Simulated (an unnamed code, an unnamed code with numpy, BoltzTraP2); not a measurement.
**What limits the mobility in CsLuS2**

Aim: how strongly do carriers in CsLuS2 couple to the lattice, and what mobility can be expected? The cell was relaxed beforehand at this level; its volume lies 3.5 % under that of the starting entry.

Method: DFT PBEsol, scalar-relativistic, plane waves, PAW, in the unnamed code.

## 1. Set-up

It takes space group R-3m (No. 166, trigonal). The conventional cell has a = 3.951 Å, b = 3.951 Å, c = 23.722 Å, α = 90.00°, β = 90.00°, γ = 120.00°. Nearest to Cs lie 6 S at 3.40 Å. Nearest to Lu lie 6 S at 2.69 Å. Nearest to S lie 3 Lu at 2.69 Å and 3 Cs at 3.40 Å. Farther neighbours and most contacts between anions are not listed.

Coordinates:

```cif
data_structure
_symmetry_space_group_name_H-M 'R-3m:H'
_symmetry_Int_Tables_number 166
_cell_length_a 3.9511
_cell_length_b 3.9511
_cell_length_c 23.7223
_cell_angle_alpha 90.000
_cell_angle_beta 90.000
_cell_angle_gamma 120.000
_cell_volume 320.72
loop_
_atom_site_label
_atom_site_type_symbol
_atom_site_symmetry_multiplicity
_atom_site_Wyckoff_symbol
_atom_site_fract_x
_atom_site_fract_y
_atom_site_fract_z
_atom_site_occupancy
Cs1 Cs 3 a 0.00000 0.00000 0.00000 1
Lu1 Lu 3 b 0.66667 0.33333 0.83333 1
S1 S 6 c 0.00000 0.00000 0.77301 1
```

## 2. Tighter thresholds

The runs that follow take small differences, which need a base closer to rest than an ordinary relaxation gives.

File input.yaml:

```yaml
crystal:
  lattice:
    - [1.9755687465, 1.1405951476, 7.9074355538]
    - [-1.9755687465, 1.1405951476, 7.9074355538]
    - [0.0, -2.2811902952, 7.9074355538]
  atoms:
    - { symbol: Cs, position: [1.0, 0.0, 0.0] }
    - { symbol: Lu, position: [0.5, 0.5, 0.5] }
    - { symbol: S, position: [0.7730063418, 0.7730063418, 0.7730063418] }
    - { symbol: S, position: [0.2269936582, 0.2269936582, 0.2269936582] }
kpoints:
  mp_grid: { grid: [9, 9, 9] }
hamiltonian:
  xc: pbesol
scf:
  occupations: { method: fixed }
output:
  forces: true
  stress: true
  eigenvalues: true
relax:
  adjacent_minimum: "off"
  f_tol: 0.001
  max_steps: 60
  cell: { stress_tol: 0.01 }
```

Started as:

```bash
$ dft run input.yaml --threads 2 --pin off --max-ram 5120MiB --backend cpu --events-out ev --progress --plain --runs-dir out
```

Numbers of over 12 decimals in the logs are rounded to 6 here.

The program printed:

```text
[...]
cell:  # Å, volume = 106.8815 Å³
    - [1.975404, 1.140500, 7.906787]
    - [-1.975404, 1.140500, 7.906787]
    - [0, -2.281000, 7.906787]
  atoms:
    - { symbol: Cs, position: [1.0, 5.551115123125783e-17, 0.0] }
    - { symbol: Lu, position: [0.5, 0.5, 0.5] }
    - { symbol: S, position: [0.772995, 0.772995, 0.772995] }
    - { symbol: S, position: [0.227005, 0.227005, 0.227005] }
[key lines of the parts left out:]
SCF converged after 9 iterations
Free energy (F): -21974.449061 eV
Fermi energy:    7.904092 eV
P = ⅓ Tr σ = 0.0004 GPa (0.004 kbar)
```

Elapsed: 14 s, on 2 threads of Intel Xeon 6975P-C (Granite Rapids), shared host; peak memory 0.62 GiB.

Little changed from the start: no atom moved by 0.005 Å and no cell edge by 0.1 %.

This step gave:

* free energy: -21974.4491 eV
* pressure: 4.39e-4 GPa
* energy per atom: -5493.6123 eV
* volume per atom: 26.72 Å³
* VBM k: 0, 0, 0
* CBM k: 0.1111, -0.4444, -0.4444
* gap on the ground-state mesh: 1.886 eV
* direct gap on the ground-state mesh: 2.577 eV

## 3. Curvature at the band edges

Central differences along 13 directions give the curvature at each extremum. Two step lengths are used, which the caption names.

File input.yaml:

```yaml
crystal:
  lattice:
    - [1.9754043768, 1.1405002487, 7.9067865285]
    - [-1.9754043768, 1.1405002487, 7.9067865285]
    - [0.0, -2.2810004974, 7.9067865285]
  atoms:
    - { symbol: Cs, position: [1.0, 0.0, 0.0] }
    - { symbol: Lu, position: [0.5, 0.5, 0.5] }
    - { symbol: S, position: [0.7729947329, 0.7729947329, 0.7729947329] }
    - { symbol: S, position: [0.2270052671, 0.2270052671, 0.2270052671] }
kpoints:
  mp_grid: { grid: [9, 9, 9] }
hamiltonian:
  xc: pbesol
scf:
  occupations: { method: gaussian, width: 0.01 }
  n_extra_bands: 10
output:
  eigenvalues: true
  eigenstates:
    kpoints:
      - [0.0, -0.5, -0.5]
      - [0.002515163, -0.502515163, -0.5]
      - [0.00145213, -0.49854787, -0.50290426]
      - [0.010067233, -0.489932767, -0.489932767]
      - [0.0028053, -0.500751678, -0.502053622]
      - [0.000751678, -0.5028053, -0.497946378]
      - [0.008897098, -0.49465988, -0.492881391]
      - [-0.00534012, -0.508897098, -0.507118609]
      [... 151 more points cut here ...]
checkpoint:
  read: start.run
  write: ck
  compress: false
  write_wavefunctions: false
  write_every: 100000
```

The program printed:

```text
Warning: checkpoint.read: basis.xc_grid differs: saved 2, current 1 (points along each axis for each point of the dense box; where the key is left out runs that use forces, runs that use the stress, dielectric runs by a finite field, finite-displacement phonons, runs of phonons.displacement_patterns under a GGA or a meta-GGA, phonons by method: dfpt, dielectric runs by the response, runs on support functions, runs on [...]
[...]
--- Band table (eV; the first three rows and the last of 85) ---
  k-point 0: bands = [... 19 lower, 6.1093, 7.7989, 7.9041, 7.9041, 10.6635, 11.5234, 11.5390, 11.5390, ... 6 higher]
  k-point 1: bands = [... 19 lower, 6.1600, 7.3006, 7.7278, 7.7320, 10.9872, 11.3928, 11.8300, 12.0668, ... 6 higher]
  k-point 2: bands = [... 19 lower, 6.2764, 6.4016, 7.3813, 7.5290, 10.8925, 11.6723, 12.4506, 12.5142, ... 6 higher]
  k-point 84: bands = [... 19 lower, 6.1849, 7.3052, 7.4181, 7.6781, 11.0204, 11.7077, 11.8715, 12.0747, ... 6 higher]
[key lines of the parts left out:]
SCF converged after 2 iterations
Free energy (F): -21974.449090 eV
Fermi energy:    8.847170 eV
```

Elapsed: 8.3 s, on 2 threads; peak memory 0.61 GiB.

This step gave:

```
gap                             : 1.846 eV
least direct gap at the extrema : 2.563 eV
```

Principal masses from central differences at 0.008 and 0.03 1/Å; none where several bands meet, where no mass tensor could be fitted or where the gap at the point is too small for a parabola. Band extrema:

```tsv
band	point	k1	k2	k3	valleys in the zone	degeneracy	E - E_VBM (eV)	direct gap there (eV)	m1 (m_e)	m2 (m_e)	m3 (m_e)	DOS mass of one valley (m_e)	conductivity mass (m_e)	non-parabolicity (1/eV)
conduction	F	0	-0.5	-0.5	3	1	1.846	2.563	0.259	0.408	1.31	0.517	0.424	-
conduction	Γ	0	0	0	1	1	2.759	2.759	0.413	0.413	0.487	0.436	0.435	-
valence	Γ	0	0	0	1	2	0	2.759	-	-	-	-	-	-
```

The refined gap is 1.846 eV, 40 meV under the value on the ground-state mesh, which misses an extremum. Spin–orbit coupling is left out, and with these heavy atoms it can move the edges and change the masses.

## 4. Deformation potentials

Levels of different cells share no zero. Differences between bands need none; single edges are taken against a deep semicore band.

This step: DFT PBEsol, scalar-relativistic, plane waves, PAW (unnamed code with numpy post-processing).

This step gave:

```yaml
modulus_for_uniform_scaling_voigt: 47.8 GPa
conduction_volume_potential: 4.651 eV, from the deepest semicore band
valence_volume_potential: 2.04 eV, from the deepest semicore band
longitudinal_constants: 88.2, 88.2, 100.8 GPa, along x, y and z of the run's Cartesian frame, ions relaxed
effective_acoustic_potentials: 4.48, 2.68 eV, electrons and holes, as the scattering model takes them: the volume part, with a shear part where a uniaxial potential or b and d were obtained; below cubic symmetry the r.m.s. over the strain directions that were run, each counted once
bulk_modulus: 47.5 GPa
volume_deformation_potential_of_the_gap: 2.611 eV, dE_gap/dlnV
pressure_coefficient_of_the_gap: -60.2 meV/GPa
```

Central differences at +-0.005; hydro per unit volume strain; mean over a degenerate set; potential at the nuclei: smooth potential under a Gaussian of 0.2 Å, mean over atoms; neither reference gives absolute potentials. Deformation, by row:

```tsv
strain	band	point	kx (Å⁻¹)	ky (Å⁻¹)	kz (Å⁻¹)	dE/d(strain), from the electrostatic potential at the nuclei (eV)	the same from the deepest semicore band (eV)	lowest branch less the mean (eV)	highest branch less the mean (eV)
hydro	conduction	F	0.795	0.459	-0.265	-	4.651	-	-
hydro	valence	Γ	0	0	0	-	2.04	0	0
xx	conduction	F	0.795	0.459	-0.265	-	6.56	-	-
xx	conduction	F	0	-0.918	-0.265	-	4.674	-	-
xx	valence	Γ	0	0	0	-	1.743	-2.119	2.119
zz	conduction	F	0.795	0.459	-0.265	-	2.057	-	-
zz	valence	Γ	0	0	0	-	2.61	0	0
```

One per cent more volume, by uniform scaling, moves the gap of 1.85 eV by +26 meV.

## 5. Linear response at Γ

The response to fields and displacements at Γ gives ε∞, the Born charges and the optical modes.

This step: DFT PBEsol, scalar-relativistic, plane waves, PAW (unnamed code).

input.yaml, the sections that differ from step 3:

```yaml
scf:
  occupations: { method: fixed }
output:
  eigenvalues: true
phonons:
  method: dfpt
  dielectric: true
  rigid_motions: translations
# crystal, kpoints, hamiltonian: as in step 3
# checkpoint: removed
```

The program printed:

```text
[...]
Crystal: 4 atoms, lattice volume = 106.882 Å³
Basis set: ecut = 420 eV, 2109 PW (Γ), exchange–correlation on 120×120×120 points (8 copies of the dense FFT grid, shifted against one another)
Bands: 28, of which v1, the nominal top of the filled ones, is band 23 counted from 1 (22 counted from 0)
Symmetry: 12 space group operations
k-points: 205 of 729 (irreducible under 2 space group operations, time reversal used)
[...]
optical modes at Γ + LO–TO along q̂ = [1.0000, 0.0000, 0.0000]:
      ω (cm⁻¹)  modes    IR ((D/Å)²/amu)
[...]
optical modes at Γ + LO–TO along q̂ = [0.0000, 1.0000, 0.0000]:
      ω (cm⁻¹)  modes    IR ((D/Å)²/amu)
[...]
optical modes at Γ + LO–TO along q̂ = [0.0000, 0.0000, 1.0000]:
      ω (cm⁻¹)  modes    IR ((D/Å)²/amu)
[...]
172.49      2            25.8398
        215.11      2             0.0000
        279.33      1             0.0000
        285.74      1             7.2535
[key lines of the parts left out:]
SCF converged after 11 iterations
Free energy (F): -21974.449061 eV
Fermi energy:    7.904093 eV
```

Elapsed: 6.5 min, on 2 threads; peak memory 3.1 GiB; 13 min of CPU time.

This step gave:

* point group: -3m

ε∞:

```
5.65 0.00 0.00
0.00 5.65 0.00
0.00 0.00 4.94
```

ε₀ (ions relaxed, fixed cell):

```
14.43  0.00  0.00
 0.00 14.43  0.00
 0.00  0.00 10.26
```

Born charge (rows field, columns displacement) (e), principal values of the symmetric part by kind of site:

```tsv
atom	atoms with these values	low	middle	high	mean
Cs1	1	1.11	1.11	2.31	1.51
Lu2	1	1.91	4.25	4.25	3.47
S3	2	-2.68	-2.68	-2.11	-2.49
```

In full for Lu2:

```
4.25 0.00 0.00
0.00 4.25 0.00
0.00 0.00 1.91
```

Transverse modes. Lines of the infrared spectrum (strongest = 100):

```tsv
position (cm⁻¹)	label	IR intensity ((D/A)^2/amu), degenerate modes summed, relative
57	Eu	0.1
103	A2u	6.2
172	Eu	100
215	Eg	0.0
232	A2u	24
279	A1g	0.0
```

No LO-TO term; unit eigenvectors of the mass-weighted matrix. Modes at Γ, with each element's share of the kinetic energy:

```tsv
mode	frequency (cm⁻¹)	symmetry	Cs %	Lu %	S %
1	0.0	-	36	47	17
2	0.0	-	36	47	17
3	0.0	-	36	47	17
4	57.0	Eu	63	33	4
5	57.0	Eu	63	33	4
6	103.2	A2u	64	25	11
7	172.5	Eu	1	20	79
8	172.5	Eu	1	20	79
9	215.1	Eg	0	0	100
10	215.1	Eg	0	0	100
11	232.4	A2u	0	28	72
12	279.3	A1g	0	0	100
```

Displacements in mode 5 (57.0 cm⁻¹), the largest set to 1:
```
Cs1  1.00  0.00  0.00
Lu2 -0.63  0.00  0.00
S3  -0.37  0.00  0.00
S4  -0.37  0.00  0.00
```

Displacements in mode 6 (103.2 cm⁻¹), the largest set to 1:
```
Cs1  0.00  0.00  1.00
Lu2  0.00  0.00 -0.54
S3   0.00  0.00 -0.60
S4   0.00  0.00 -0.60
```

The ions raise the dielectric constant from 5.42 to 13.0, as means over the axes. At Γ itself the modes leave out the LO-TO term; with it the longitudinal polar modes lie above their transverse partners.

## 6. Polaron and mobility models

The masses and dielectric data now enter closed formulas: Feynman's polaron for polar coupling, and, with the potentials and the stiffness, relaxation times for acoustic, polar and impurity scattering.

This step: DFT PBEsol, scalar-relativistic, plane waves, PAW (unnamed code with numpy post-processing).

This step gave:

| Quantity | Value |
| --- | --- |
| electron hydrogenic level | 33.9 meV, effective-mass donor or acceptor, conductivity mass and static constant |
| electron bohr radius | 16.3 Å |
| Fröhlich estimate of the gap shift | -124.8 meV, zero-point, weak-coupling estimate |

Parabolic valleys; elastic rates added, polar scattering with in-scattering (Rode's ladder). Electrons at 300 K, model:

```tsv
n = N_ionised (cm^-3)	mobility (cm²/Vs)	|S| (uV/K)	conductivity (S/cm)	power factor (uW/cm K²)
1.00e15	63.4	1068	0.0102	0.0116
1.00e16	63.1	870	0.101	0.0765
1.00e17	61.4	674	0.983	0.447
1.00e18	55.6	484	8.91	2.08
1.00e19	47.9	298	76.7	6.79
1.00e20	45.8	133	734	12.9
```

Parabolic valleys; elastic rates added, polar scattering with in-scattering (Rode's ladder). Holes at 300 K, model:

```tsv
n = N_ionised (cm^-3)	mobility (cm²/Vs)	|S| (uV/K)	conductivity (S/cm)	power factor (uW/cm K²)
1.00e15	23.2	1121	0.00372	0.00467
1.00e16	23.1	923	0.0371	0.0316
1.00e17	22.7	726	0.364	0.192
1.00e18	21.1	534	3.39	0.965
1.00e19	18.2	347	29.1	3.51
1.00e20	16.6	172	265	7.88
```

Isotropic Froehlich model, one effective LO mode; binding, v, w, mass and radius near 0 K, while the mobility takes v and w at 300 K. Polarons, by row:

```tsv
carrier	Froehlich alpha	alpha hw (meV)	Feynman binding energy (meV)	v	w	model mass v²/w² (band masses)	radius (Å)	Hellwarth mobility at 300 K (cm²/Vs)
electron	1.58	51.9	53.3	3.14	2.73	1.32	29.9	40.7
hole	2.22	72.9	75.6	3.23	2.63	1.51	17.7	12.8
```

300 K, model. The mobility by carriers; values in cm²/Vs:

```tsv
carriers (cm^-3)	electron, mobility	hole, mobility
1.0e15	63.4	23.2
1.0e16	63.1	23.1
1.0e17	61.4	22.7
1.0e18	55.6	21.1
1.0e19	47.9	18.2
1.0e20	45.8	16.6
```

Models at n = N_ionised = 1e16 cm^-3; no intervalley or optical deformation scattering. The electron mobility by temperature; values in cm²/Vs:

```tsv
temperature (K)	Hellwarth polaron	acoustic	polar optical	impurity	total
100	277	9270	1290	16100	949
150	103	5050	305	26000	273
200	64.6	3280	142	36900	133
300	40.7	1780	65.9	60900	63.1
400	32.1	1160	46.1	87500	44
500	27.5	829	37.6	1.2e5	35.6
700	22.6	501	29.7	1.8e5	27.6
```

Models at n = N_ionised = 1e16 cm^-3; no intervalley or optical deformation scattering. The hole mobility by temperature; values in cm²/Vs:

```tsv
temperature (K)	Hellwarth polaron	acoustic	polar optical	impurity	total
100	85.7	4750	468	10300	379
150	32	2590	111	16900	103
200	20	1680	51.3	24100	49
300	12.8	915	23.9	40100	23.1
400	10.2	594	16.7	57900	16.1
500	8.9	425	13.6	77300	13.1
700	7.44	257	10.7	1.2e5	10.2
```

Formulas: α = (e²/4πε₀ħ)(1/ε∞ − 1/ε₀)√(m/2ħω) with the density-of-states mass of one valley; Feynman's variational v and w at temperature (Ōsaka), with Hellwarth's mobility on the conductivity mass; acoustic rate ∝ D² kT g(E)/C; Brooks–Herring impurities; elastic rates added at each energy, and the polar term solved with its in-scattering on Rode's ladder of energies E ± ħω; hydrogenic level 13.6 eV · m/ε₀² on the conductivity mass. The relaxation-time rows were computed again from the same inputs, since a first pass had left out the in-scattering and read low.

The models took:

| Item | Value |
| --- | --- |
| masses from | DFT PBEsol, scalar-relativistic, plane waves, PAW  |
| coupling from | DFT PBEsol, scalar-relativistic, plane waves, PAW  |
| ε∞ | 5.416  |
| ε static | 13.04  |
| LO energy | 32.86 meV, effective (Hellwarth-Biaggio B) |
| longitudinal modulus | 92.4 GPa |
| potential reference | deepest semicore band  |
| electron DOS mass | 0.517 m_e, one valley and band |
| electron conductivity mass | 0.424 m_e |
| electron valleys or bands | 3  |
| electron deformation potential | 4.48 eV (0.5 at least) |
| hole DOS mass | 1.02 m_e, one valley and band |
| hole conductivity mass | 0.834 m_e |
| hole valleys or bands | 2  |
| hole deformation potential | 2.68 eV (0.5 at least) |

## 7. Results

- electron polaron: α = 1.58, binding 53.3 meV, Hellwarth mobility (polar modes) 40.7 cm²/Vs at 300 K
- hole polaron: α = 2.22, binding 75.6 meV, Hellwarth mobility (polar modes) 12.8 cm²/Vs at 300 K
- electron mobility, model, 300 K, 1e17 cm⁻³: 61.4 cm²/Vs
- hole mobility, model, 300 K, 1e17 cm⁻³: 22.7 cm²/Vs
- electron hydrogenic level: 33.9 meV, effective-mass donor or acceptor, conductivity mass and static constant
- electron bohr radius: 16.3 Å
- Fröhlich estimate of the gap shift: -124.8 meV, zero-point, weak-coupling estimate

What this shows: The relaxation-time mobilities include in-scattering, computed again from the inputs after a first pass without it. Both carriers couple with intermediate strength, and form large polarons of raised mass. The continuum model cannot tell whether a carrier traps itself on a few atoms, as holes do in many halides and oxides. Two models stand side by side: the polaron model dresses the carrier and counts polar modes alone, while the relaxation-time model keeps the bare mass and adds acoustic and impurity scattering, so their mobilities need not agree. Hellwarth's formula also reads low where kT is well under the phonon energy, by about 3kT/2ħω. For electrons at 300 K and 1e16 cm⁻³ the polar optical scattering limits the model's mobility. For holes at 300 K and 1e16 cm⁻³ the polar optical scattering limits the model's mobility. The pressure coefficient in the table follows from the strain along each axis, since pressure strains this cell unevenly. The masses differ strongly by direction, which one averaged mobility hides. These are closed-form models on parabolic, isotropic bands, good for trends. They leave out intervalley, optical deformation and piezoelectric scattering, so where polar coupling is weak the mobilities can be several times too high, for holes up to ten times. Semilocal functionals usually give gaps that are too small, and light masses that are too light along with them. Spin–orbit coupling is left out, which can shift and split bands of the heavier elements. Below cubic symmetry pressure strains the axes unequally, so the pressure coefficient is built from the potentials along the axes and differs from −a/B.

[Launcher and loader lines and one remark on files are left out of these logs.]

[Logs are printed without paths, hosts, clocks, repeated set-up lines and the standing remarks that a program may print on its own settings, such as how far it seeks lower states.]

[Hosts, paths, dates, database ids (printed as entryN), source tags and the programs' standing remarks are cut or masked in the printed files.]
